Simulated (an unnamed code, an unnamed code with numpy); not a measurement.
# FeAs2 (Lollingite): the band gap under zero-point and thermal motion, part 2 of 3

Wanted: the zero-point renormalisation and temperature dependence of the gap of FeAs2 (Lollingite). The cell was relaxed beforehand at this level; its volume lies 5.9 % under that of the starting entry.

unnamed code; DFT LDA, scalar-relativistic, plane waves, PAW.

So far. Step 8 (Displaced supercell, sign -1): The run ends at a pressure of 0.72 GPa.

**10. Phonons, q mesh 2×2×3**

This step: DFT LDA, scalar-relativistic, plane waves, PAW (unnamed code).

System of this step: FeAs2 (Lollingite). The structure is orthorhombic, space group Pnnm (No. 58). Conventional cell: a = 5.203 Å, b = 5.858 Å, c = 2.822 Å, α = 90.00°, β = 90.00°, γ = 90.00°. Fe has 6 As at 2.31 to 2.33 Å nearest. Nearest to As lie 3 Fe at 2.31 to 2.33 Å and 1 As at 2.49 Å. Farther neighbours are not listed.

The input, input.yaml:

```yaml
crystal:
  lattice:
    - [5.2029864882, 0.0, 0.0]
    - [0.0, 5.8581415471, 0.0]
    - [0.0, 0.0, 2.8222336021]
  atoms:
    - { symbol: Fe, position: [0.0, 0.0, 0.0] }
    - { symbol: Fe, position: [0.5, 0.5, 0.5] }
    - { symbol: As, position: [0.1798419133, 0.3603163228, 0.0] }
    - { symbol: As, position: [0.8201580867, 0.6396836772, 0.0] }
    - { symbol: As, position: [0.6798419133, 0.1396836772, 0.5] }
    - { symbol: As, position: [0.3201580867, 0.8603163228, 0.5] }
kpoints:
  mp_grid: { grid: [8, 6, 12] }
hamiltonian:
  xc: lda
scf:
  occupations: { method: fixed }
output:
  eigenvalues: true
phonons:
  method: dfpt
  qmesh: [2, 2, 3]
  temperatures: { t_max: 1000, t_step: 50 }
  qpath:
    path:
      - [[0.0, 0.0, 0.0], [0.0, 0.0, 0.5], [0.5, 0.0, 0.5], [0.5, 0.0, 0.0], [0.0, 0.0, 0.0], [0.0, 0.5, 0.0], [0.0, 0.5, 0.5], [0.5, 0.5, 0.5], [0.5, 0.5, 0.0], [0.0, 0.5, 0.0]]
      - [[0.5, 0.0, 0.0], [0.5, 0.5, 0.0]]
      - [[0.0, 0.5, 0.5], [0.0, 0.0, 0.5]]
    npoints: 10
```

On the command line:

```
$ dft run input.yaml --threads 16 --pin off --max-ram 61440MiB --backend cuda --events-out ev --progress --plain --runs-dir out
```

It took 36 s on 1 × NVIDIA GB200 with 16 threads of Arm Neoverse V2, shared host; peak memory 6.2 GiB; 3.4 min of CPU time.

LO-TO term included. Phonon branches along the path, in cm⁻¹:

| point | branch 1 | branch 2 | branch 3 | branch 4 | branch 15 | branch 16 | branch 17 | branch 18 |
| --- | --- | --- | --- | --- | --- | --- | --- | --- |
| Γ | 0 | 0 | 0 | 132 | 296 | 322 | 348 | 349 |
| halfway | 82 | 109 | 154 | 181 | 312 | 316 | 327 | 350 |
| X | 123 | 123 | 209 | 209 | 318 | 318 | 343 | 343 |
| halfway | 115 | 115 | 185 | 185 | 316 | 316 | 339 | 339 |
| S | 106 | 106 | 167 | 167 | 312 | 312 | 334 | 334 |
| halfway | 115 | 115 | 146 | 146 | 316 | 316 | 333 | 333 |
| Y | 116 | 116 | 129 | 129 | 318 | 318 | 369 | 369 |
| halfway | 67 | 72 | 101 | 134 | 306 | 310 | 356 | 381 |
| Γ | 0 | 0 | 0 | 132 | 295 | 297 | 349 | 385 |
| halfway | 44 | 66 | 97 | 119 | 307 | 320 | 327 | 370 |
| Z | 86 | 86 | 117 | 117 | 322 | 322 | 349 | 349 |
| halfway | 132 | 132 | 159 | 159 | 314 | 314 | 338 | 338 |
| U | 139 | 139 | 196 | 196 | 312 | 312 | 348 | 348 |
| halfway | 136 | 136 | 194 | 194 | 310 | 310 | 343 | 343 |
| R | 135 | 135 | 171 | 171 | 309 | 309 | 338 | 338 |
| halfway | 140 | 140 | 153 | 153 | 309 | 309 | 329 | 329 |
| T | 120 | 120 | 141 | 141 | 315 | 315 | 355 | 355 |
| halfway | 102 | 102 | 125 | 125 | 321 | 321 | 351 | 351 |
| Z | 86 | 86 | 117 | 117 | 322 | 322 | 349 | 349 |
| jump to Y | 116 | 116 | 129 | 129 | 318 | 318 | 369 | 369 |
| halfway | 118 | 118 | 133 | 133 | 316 | 316 | 362 | 362 |
| T | 120 | 120 | 141 | 141 | 315 | 315 | 355 | 355 |
| jump to U | 139 | 139 | 196 | 196 | 312 | 312 | 348 | 348 |
| halfway | 132 | 132 | 203 | 203 | 315 | 315 | 346 | 346 |
| X | 123 | 123 | 209 | 209 | 318 | 318 | 343 | 343 |

The highest branch reaches 385 cm⁻¹ on this path, at Γ. No branch goes imaginary on this path.

**11. The crystal at rest, 72 atoms**

System of this step: FeAs2 (Lollingite). The cell holds 72 atoms: 24 Fe and 48 As. Its edges and angles: a = 10.406 Å, b = 11.716 Å, c = 8.467 Å, α = 90.0°, β = 90.0°, γ = 90.0°. It derives from FeAs2, repeated 2×2×3.

The input, input.yaml:

```yaml
crystal:
  lattice:
    - [10.4059729764, 0.0, 0.0]
    - [0.0, 11.7162830942, 0.0]
    - [0.0, 0.0, 8.4667008063]
  atoms:
    - { symbol: Fe, position: [0.0, 0.0, 0.0] }
    - { symbol: Fe, position: [0.5, 0.0, 0.0] }
    - { symbol: Fe, position: [0.0, 0.5, 0.0] }
    - { symbol: Fe, position: [0.5, 0.5, 0.0] }
    - { symbol: Fe, position: [0.0, 0.0, 0.3333333333] }
    - { symbol: Fe, position: [0.5, 0.0, 0.3333333333] }
    - { symbol: Fe, position: [0.0, 0.5, 0.3333333333] }
    - { symbol: Fe, position: [0.5, 0.5, 0.3333333333] }
[... 60 atom lines left out ...]
    - { symbol: As, position: [0.1600790434, 0.4301581614, 0.8333333333] }
    - { symbol: As, position: [0.6600790434, 0.4301581614, 0.8333333333] }
    - { symbol: As, position: [0.1600790434, 0.9301581614, 0.8333333333] }
    - { symbol: As, position: [0.6600790434, 0.9301581614, 0.8333333333] }
kpoints:
  mp_grid: { grid: [2, 2, 2] }
hamiltonian:
  xc: lda
scf:
  occupations: { method: gaussian, width: 0.01 }
  n_extra_bands: 18
output:
  stress: true
  eigenvalues: true
  eigenstates: { kpoints: [[0.0, 0.0, 0.5], [0.0, 0.0, 0.136768665]] }
```

Run time: 4.4 s. Hardware: 1 × NVIDIA GB200 with 16 threads; peak memory 1.7 GiB.

The run ends at a pressure of 0.05 GPa.

**12. The gap's renormalisation, supercell 2×2×3, supercell k mesh 2×2×2**

This step: DFT LDA, scalar-relativistic, plane waves, PAW (unnamed code with numpy post-processing).

**13. Phonons, q mesh 2×2×4**

This step: DFT LDA, scalar-relativistic, plane waves, PAW (unnamed code).

System of this step: FeAs2 (Lollingite). It takes space group Pnnm (No. 58, orthorhombic). Conventional cell: a = 5.203 Å, b = 5.858 Å, c = 2.822 Å, α = 90.00°, β = 90.00°, γ = 90.00°. Nearest to Fe lie 6 As at 2.31 to 2.33 Å. As has 3 Fe at 2.31 to 2.33 Å and 1 As at 2.49 Å nearest. Farther neighbours are not listed.

The input, input.yaml:

```yaml
crystal:
  lattice:
    - [5.2029864882, 0.0, 0.0]
    - [0.0, 5.8581415471, 0.0]
    - [0.0, 0.0, 2.8222336021]
  atoms:
    - { symbol: Fe, position: [0.0, 0.0, 0.0] }
    - { symbol: Fe, position: [0.5, 0.5, 0.5] }
    - { symbol: As, position: [0.1798419133, 0.3603163228, 0.0] }
    - { symbol: As, position: [0.8201580867, 0.6396836772, 0.0] }
    - { symbol: As, position: [0.6798419133, 0.1396836772, 0.5] }
    - { symbol: As, position: [0.3201580867, 0.8603163228, 0.5] }
kpoints:
  mp_grid: { grid: [8, 6, 12] }
hamiltonian:
  xc: lda
scf:
  occupations: { method: fixed }
output:
  eigenvalues: true
phonons:
  method: dfpt
  qmesh: [2, 2, 4]
  temperatures: { t_max: 1000, t_step: 50 }
  qpath:
    path:
      - [[0.0, 0.0, 0.0], [0.0, 0.0, 0.5], [0.5, 0.0, 0.5], [0.5, 0.0, 0.0], [0.0, 0.0, 0.0], [0.0, 0.5, 0.0], [0.0, 0.5, 0.5], [0.5, 0.5, 0.5], [0.5, 0.5, 0.0], [0.0, 0.5, 0.0]]
      - [[0.5, 0.0, 0.0], [0.5, 0.5, 0.0]]
      - [[0.0, 0.5, 0.5], [0.0, 0.0, 0.5]]
    npoints: 10
```

Elapsed: 42 s, on 1 × NVIDIA GB200 with 16 threads; peak memory 6.1 GiB.

**14. The crystal at rest, 96 atoms**

System of this step: FeAs2 (Lollingite). The cell holds 96 atoms: 32 Fe and 64 As. Cell: a = 10.406 Å, b = 11.716 Å, c = 11.289 Å, α = 90.0°, β = 90.0°, γ = 90.0°. It derives from FeAs2, repeated 2×2×4.

The input, input.yaml:

```yaml
crystal:
  lattice:
    - [10.4059729764, 0.0, 0.0]
    - [0.0, 11.7162830942, 0.0]
    - [0.0, 0.0, 11.2889344084]
  atoms:
    - { symbol: Fe, position: [0.0, 0.0, 0.0] }
    - { symbol: Fe, position: [0.5, 0.0, 0.0] }
    - { symbol: Fe, position: [0.0, 0.5, 0.0] }
    - { symbol: Fe, position: [0.5, 0.5, 0.0] }
    - { symbol: Fe, position: [0.0, 0.0, 0.25] }
    - { symbol: Fe, position: [0.5, 0.0, 0.25] }
    - { symbol: Fe, position: [0.0, 0.5, 0.25] }
    - { symbol: Fe, position: [0.5, 0.5, 0.25] }
    - { symbol: Fe, position: [0.0, 0.0, 0.5] }
    - { symbol: Fe, position: [0.5, 0.0, 0.5] }
    - { symbol: Fe, position: [0.0, 0.5, 0.5] }
    - { symbol: Fe, position: [0.5, 0.5, 0.5] }
    - { symbol: Fe, position: [0.0, 0.0, 0.75] }
    - { symbol: Fe, position: [0.5, 0.0, 0.75] }
    - { symbol: Fe, position: [0.0, 0.5, 0.75] }
    - { symbol: Fe, position: [0.5, 0.5, 0.75] }
    - { symbol: Fe, position: [0.25, 0.25, 0.125] }
    - { symbol: Fe, position: [0.75, 0.25, 0.125] }
    - { symbol: Fe, position: [0.25, 0.75, 0.125] }
    - { symbol: Fe, position: [0.75, 0.75, 0.125] }
    - { symbol: Fe, position: [0.25, 0.25, 0.375] }
    - { symbol: Fe, position: [0.75, 0.25, 0.375] }
    - { symbol: Fe, position: [0.25, 0.75, 0.375] }
    - { symbol: Fe, position: [0.75, 0.75, 0.375] }
    - { symbol: Fe, position: [0.25, 0.25, 0.625] }
    - { symbol: Fe, position: [0.75, 0.25, 0.625] }
    - { symbol: Fe, position: [0.25, 0.75, 0.625] }
    - { symbol: Fe, position: [0.75, 0.75, 0.625] }
    - { symbol: Fe, position: [0.25, 0.25, 0.875] }
    - { symbol: Fe, position: [0.75, 0.25, 0.875] }
[... 60 atom lines left out ...]
    - { symbol: As, position: [0.1600790434, 0.9301581614, 0.625] }
    - { symbol: As, position: [0.6600790434, 0.9301581614, 0.625] }
    - { symbol: As, position: [0.1600790434, 0.4301581614, 0.875] }
    - { symbol: As, position: [0.6600790434, 0.4301581614, 0.875] }
    - { symbol: As, position: [0.1600790434, 0.9301581614, 0.875] }
    - { symbol: As, position: [0.6600790434, 0.9301581614, 0.875] }
kpoints:
  mp_grid: { grid: [2, 2, 2] }
hamiltonian:
  xc: lda
scf:
  occupations: { method: gaussian, width: 0.01 }
  n_extra_bands: 24
output:
  stress: true
  eigenvalues: true
  eigenstates: { kpoints: [[0.0, 0.0, 0.0], [0.0, 0.0, 0.849024887]] }
```

Run time: 6.7 s. Hardware: 1 × NVIDIA GB200 with 16 threads; peak memory 2.1 GiB; 19 s of CPU time.

From the run's Fermi level; bands 1 to 736 are filled. Levels at the listed points:

```
k1  k2     k3  band 734 (eV)  band 735 (eV)  band 736 (eV)  band 737 (eV)  band 738 (eV)  band 739 (eV)
 0   0      0        -0.1845        -0.1122        -0.1122         0.1122         0.1122          0.402
 0   0  0.849        -0.1561        -0.1389        -0.1389         0.0943         0.1899         0.3582
```

The run ends at a pressure of 0.00 GPa.

**15. The gap's renormalisation, supercell 2×2×4, supercell k mesh 2×2×2**

This step: DFT LDA, scalar-relativistic, plane waves, PAW (unnamed code with numpy post-processing).

Fixed cell; edges from the mean electrostatic potential; means over the degenerate sets; no Froehlich term for waves longer than the supercell. Renormalisation, by row:

```csv
T (K),pairs of lines,gap shift (meV),standard error (meV),valence edge (meV),conduction edge (meV),potential energy (meV/atom),harmonic value (meV/atom),pressure change (GPa)
0,3,-67,1,50.6,-16.4,21.58,21.56,0.61
300,3,-112.1,1.5,88.9,-23.2,42.61,42.66,1.12
600,3,-154.1,2.2,136.5,-17.6,78.6,78.94,2.04
```

**16. Another volume, V/V0 0.985**

A slightly different volume, for the modes' and the gap's change with it.

This step: DFT LDA, scalar-relativistic, plane waves, PAW (unnamed code).

System of this step: FeAs2 (Lollingite). It takes space group Pnnm (No. 58, orthorhombic). Conventional cell: a = 5.177 Å, b = 5.829 Å, c = 2.808 Å, α = 90.00°, β = 90.00°, γ = 90.00°. Nearest to Fe lie 6 As at 2.30 to 2.32 Å. As has 3 Fe at 2.30 to 2.32 Å and 1 As at 2.47 Å nearest. Farther neighbours are not listed.

The input, input.yaml:

```yaml
crystal:
  lattice:
    - [5.1768403862, 0.0, 0.0]
    - [0.0, 5.828703153, 0.0]
    - [0.0, 0.0, 2.8080512844]
  atoms:
    - { symbol: Fe, position: [0.0, 0.0, 0.0] }
    - { symbol: Fe, position: [0.5, 0.5, 0.5] }
    - { symbol: As, position: [0.1798419133, 0.3603163228, 0.0] }
    - { symbol: As, position: [0.8201580867, 0.6396836772, 0.0] }
    - { symbol: As, position: [0.6798419133, 0.1396836772, 0.5] }
    - { symbol: As, position: [0.3201580867, 0.8603163228, 0.5] }
kpoints:
  mp_grid: { grid: [8, 6, 12] }
hamiltonian:
  xc: lda
scf:
  occupations: { method: fixed }
output:
  forces: true
  stress: true
  eigenvalues: true
relax:
  adjacent_minimum: "off"
  f_tol: 0.001
  max_steps: 60
  cell: { stress_tol: 0.01, fix: [volume] }
```

It took 6.9 s on 1 × NVIDIA GB200 with 16 threads; peak memory 1.1 GiB.

Step by step:

| step | energy less that of the first step (eV) | largest force component (eV/Å) | pressure (GPa) | volume (Å³) |
| --- | --- | --- | --- | --- |
| 1 | 0.0000 | 0.0289 | 2.70 | 84.73 |
| 3 | -0.0004 | 0.0045 | 2.60 | 84.73 |
| 5 | -0.0004 | 0.0001 | 2.60 | 84.73 |
| 6 | -0.0004 | 0.0001 | 2.60 | 84.73 |

The log counts 1 steps on a newly chosen plane-wave basis, not all of them marked here; energy and pressure can jump at such steps.

The run keeps the 8 symmetry operations that it works with, so distortions that break them were not tested.

| conventional cell, symmetrised | before | after | change |
| --- | --- | --- | --- |
| a (Å) | 5.177 | 5.183 | +0.1 % |
| b (Å) | 5.829 | 5.831 | +0.0 % |
| c (Å) | 2.808 | 2.804 | -0.2 % |
| volume (Å³/atom) | 14.12 | 14.12 | -0.0 % |

The relaxed structure:

```xyz
6
Lattice="5.1827 0.0000 0.0000 0.0000 5.8315 0.0000 0.0000 0.0000 2.8035" Properties=species:S:1:pos:R:3 pbc="T T T"
Fe    0.0000    0.0000    0.0000
Fe    2.5914    2.9157    1.4018
As    0.9302    2.1006    0.0000
As    4.2525    3.7309    0.0000
As    3.5215    0.8152    1.4018
As    1.6612    5.0163    1.4018
```

This step gave:

```yaml
free_energy: -27936.9988 eV
pressure: 2.604 GPa
energy_per_atom: -4656.1665 eV
volume_per_atom: 14.12 Å³
gap_on_the_ground_state_mesh: 0.2266 eV
direct_gap_on_the_ground_state_mesh: 0.5312 eV
```

**17. Band edges at this volume, V/V0 0.985**

The input, input.yaml:

```yaml
crystal:
  lattice:
    - [5.182709186, 0.0, 0.0]
    - [0.0, 5.8314900312, 0.0]
    - [0.0, 0.0, 2.8035310488]
  atoms:
    - { symbol: Fe, position: [0.0, 0.0, 0.0] }
    - { symbol: Fe, position: [0.5, 0.5, 0.5] }
    - { symbol: As, position: [0.1794765078, 0.360211356, 0.0] }
    - { symbol: As, position: [0.8205234922, 0.639788644, 0.0] }
    - { symbol: As, position: [0.6794765078, 0.139788644, 0.5] }
    - { symbol: As, position: [0.3205234922, 0.860211356, 0.5] }
kpoints:
  mp_grid: { grid: [8, 6, 12] }
hamiltonian:
  xc: lda
scf:
  occupations: { method: gaussian, width: 0.01 }
  n_extra_bands: 12
output:
  eigenvalues: true
  eigenstates: { kpoints: [[0.5, 0.5, 0.5], [0.0, 0.0, -0.287743778]] }
checkpoint:
  read: start.run
  write: ck
  compress: false
  write_wavefunctions: false
  write_every: 100000
```

Wall time 2 s (1 × NVIDIA GB200 with 16 threads); peak memory 1.2 GiB; 4.3 s of CPU time.

From the run's Fermi level; bands 1 to 46 are filled. Levels at the listed points:

| k1 | k2 | k3 | band 44 (eV) | band 45 (eV) | band 46 (eV) | band 47 (eV) | band 48 (eV) | band 49 (eV) |
| --- | --- | --- | --- | --- | --- | --- | --- | --- |
| 0.5 | 0.5 | 0.5 | -1.131 | -0.1133 | -0.1133 | 0.4904 | 0.4904 | 2.46 |
| 0 | 0 | -0.2877 | -1.042 | -0.9645 | -0.5722 | 0.0953 | 0.7689 | 1.636 |

**18. Phonons, q mesh 2×2×4, V/V0 0.985**

input.yaml, the sections that differ from step 17:

```yaml
scf:
  occupations: { method: fixed }
output:
  eigenvalues: true
phonons:
  method: dfpt
  qmesh: [2, 2, 4]
  temperatures: { t_max: 1000, t_step: 50 }
  qpath:
    path:
      - [[0.0, 0.0, 0.0], [0.0, 0.0, 0.5], [0.5, 0.0, 0.5], [0.5, 0.0, 0.0], [0.0, 0.0, 0.0], [0.0, 0.5, 0.0], [0.0, 0.5, 0.5], [0.5, 0.5, 0.5], [0.5, 0.5, 0.0], [0.0, 0.5, 0.0]]
      - [[0.5, 0.0, 0.0], [0.5, 0.5, 0.0]]
      - [[0.0, 0.5, 0.5], [0.0, 0.0, 0.5]]
    npoints: 10
# crystal, kpoints, hamiltonian: as in step 17
# checkpoint: removed
```

Run time: 41 s. Hardware: 1 × NVIDIA GB200 with 16 threads; peak memory 6.1 GiB.

**19. Another volume, V/V0 1.015**

The cell differs from the one that the last finished run ended in (a 5.183 → 5.229 Å, b 5.831 → 5.887 Å, c 2.804 → 2.836 Å).

The input, input.yaml:

```yaml
crystal:
  lattice:
    - [5.2288724193, 0.0, 0.0]
    - [0.0, 5.8872870097, 0.0]
    - [0.0, 0.0, 2.8362747965]
  atoms:
    - { symbol: Fe, position: [0.0, 0.0, 0.0] }
    - { symbol: Fe, position: [0.5, 0.5, 0.5] }
    - { symbol: As, position: [0.1798419133, 0.3603163228, 0.0] }
    - { symbol: As, position: [0.8201580867, 0.6396836772, 0.0] }
    - { symbol: As, position: [0.6798419133, 0.1396836772, 0.5] }
    - { symbol: As, position: [0.3201580867, 0.8603163228, 0.5] }
kpoints:
  mp_grid: { grid: [8, 6, 12] }
hamiltonian:
  xc: lda
scf:
  occupations: { method: fixed }
output:
  forces: true
  stress: true
  eigenvalues: true
relax:
  adjacent_minimum: "off"
  f_tol: 0.001
  max_steps: 60
  cell: { stress_tol: 0.01, fix: [volume] }
```

The job ended after 6 s (1 × NVIDIA GB200 with 16 threads; peak memory 1.2 GiB).

Step by step:

```csv
step,energy less that of the first step (eV),largest force component (eV/Å),pressure (GPa),volume (Å³)
1,0.0000,0.0273,-2.48,87.31
3,-0.0003,0.0045,-2.39,87.31
5,-0.0003,0.0002,-2.39,87.31
6,-0.0003,0.0002,-2.39,87.31
```

The log counts 1 steps on a newly chosen plane-wave basis, not all of them marked here; energy and pressure can jump at such steps.

Forces are held to the 8 operations that the run works with; a distortion that breaks them can't arise in this run.

```csv
"conventional cell, symmetrised",before,after,change
a (Å),5.229,5.223,-0.1 %
b (Å),5.887,5.885,-0.0 %
c (Å),2.836,2.841,+0.2 %
volume (Å³/atom),14.55,14.55,+0.0 %
```

Final coordinates:

```xyz
6
Lattice="5.2229 0.0000 0.0000 0.0000 5.8846 0.0000 0.0000 0.0000 2.8408" Properties=species:S:1:pos:R:3 pbc="T T T"
Fe    0.0000    0.0000    0.0000
Fe    2.6115    2.9423    1.4204
As    0.9412    2.1210    0.0000
As    4.2817    3.7636    0.0000
As    3.5527    0.8213    1.4204
As    1.6702    5.0633    1.4204
```

Numbers from this step:

```
free energy                         : -27936.9993 eV
pressure                            : -2.394 GPa
energy per atom                     : -4656.1666 eV
volume per atom                     : 14.55 Å³
gap on the ground-state mesh        : 0.2204 eV
direct gap on the ground-state mesh : 0.5023 eV
```

For the gap on the ground-state mesh, step 16 gave 0.227 eV; this run, with V/V0 1.015, gives 0.220 eV.

**20. Band edges at this volume, V/V0 1.015**

The input, input.yaml:

```yaml
crystal:
  lattice:
    - [5.2229110416, 0.0, 0.0]
    - [0.0, 5.8845692739, 0.0]
    - [0.0, 0.0, 2.8408234951]
  atoms:
    - { symbol: Fe, position: [0.0, 0.0, 0.0] }
    - { symbol: Fe, position: [0.5, 0.5, 0.5] }
    - { symbol: As, position: [0.1802084236, 0.3604291095, 0.0] }
    - { symbol: As, position: [0.8197915764, 0.6395708905, 0.0] }
    - { symbol: As, position: [0.6802084236, 0.1395708905, 0.5] }
    - { symbol: As, position: [0.3197915764, 0.8604291095, 0.5] }
kpoints:
  mp_grid: { grid: [8, 6, 12] }
hamiltonian:
  xc: lda
scf:
  occupations: { method: gaussian, width: 0.01 }
  n_extra_bands: 12
output:
  eigenvalues: true
  eigenstates: { kpoints: [[0.5, 0.5, 0.5], [0.0, 0.0, -0.287743778]] }
checkpoint:
  read: start.run
  write: ck
  compress: false
  write_wavefunctions: false
  write_every: 100000
```

The job ended after 2.2 s (1 × NVIDIA GB200 with 16 threads; peak memory 1.2 GiB; 4.2 s of CPU time).

(Continued in part 3 of 3.)

[Launcher and loader lines and one remark on files are left out of these logs.]

[Logs are printed without paths, hosts, clocks, repeated set-up lines and the standing remarks that a program may print on its own settings, such as how far it seeks lower states.]

[Hosts, paths, dates, database ids (printed as entryN), source tags and the programs' standing remarks are cut or masked in the printed files.]
